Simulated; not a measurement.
In doubt: one-shot GW on d or f shells is unsure, so the values of those runs are not to be relied on.

Planning a GW calculation on Si3NiP4 (I-42m).

The structure is tetragonal, space group I-42m (No. 121). Conventional cell: a = 5.160 Å, b = 5.160 Å, c = 10.350 Å, α = 90.00°, β = 90.00°, γ = 90.00°. Nearest to Si lie 4 P at 2.24 Å. Si has 4 P at 2.28 Å nearest. Nearest to Ni lie 4 P at 2.16 Å. Nearest to P lie 1 Ni at 2.16 Å and 3 Si at 2.24 to 2.28 Å. Farther neighbours are not listed.

```xyz
8
Lattice="-2.5799 2.5799 5.1750 2.5799 -2.5799 5.1750 2.5799 2.5799 -5.1750" Properties=species:S:1:pos:R:3 pbc="T T T"
Si    0.0000    0.0000    5.1750
Si    2.5799    0.0000    2.5875
Si    0.0000    2.5799    2.5875
Ni    0.0000    0.0000    0.0000
P    -1.3271    1.3271    3.9475
P     1.3271    1.3271    6.4025
P     1.3271   -1.3271    3.9475
P     1.2528    1.2528    1.2275
```

The cell and positions come from the Crystallography Open Database and are kept as given unless a step says otherwise. PAW set soft_2, made with PBE.

Runs so far (start LDA, default PAW files, 4×4×4 mesh). Times are wall times on 1 × NVIDIA H100 80GB HBM3 (shared by 6 runs) with 3 threads of AMD EPYC 7R13 (Zen 3), shared host, good to a factor of about two.

```tsv
bands summed	cutoff (eV)	gap on the mesh (eV)	time
204	69	0.445	19 s
532	138	0.468	41 s
```

**Question.** What should the next rung give, with 1116 bands and screening to 230 eV, and where is the limit?

The error falls about as one over the bands when the cutoff rises with them. A line through the two highest rungs given predicts 0.476 eV; the run gave 0.495 eV, a miss of 0.019 eV, so the law fails here: the steps don't follow it yet. The two highest rungs put the limit near 0.520 eV, the pair below near 0.483 eV; neither can be trusted until a further rung is run.

Gaps are over the mesh's points; an edge off the mesh would be missed. Limits: not at the basis limit; no spin polarisation; d states lean on the start; coarse k mesh.

[Paths, hosts, dates, memory and timing lines, banners, echoed tables and standing remarks are left out of the program output.]

[Logs are printed without paths, hosts, clocks, repeated set-up lines and the standing remarks that a program may print on its own settings, such as how far it seeks lower states.]

[Runs of the session that timed out or met a known fault of the program may be left out.]

[Cells called generated may have been cut or substituted from an entry of the Crystallography Open Database or the Materials Project.]

[Hosts, paths, dates, database ids (printed as entryN), source tags and the programs' standing remarks are cut or masked in the printed files.]
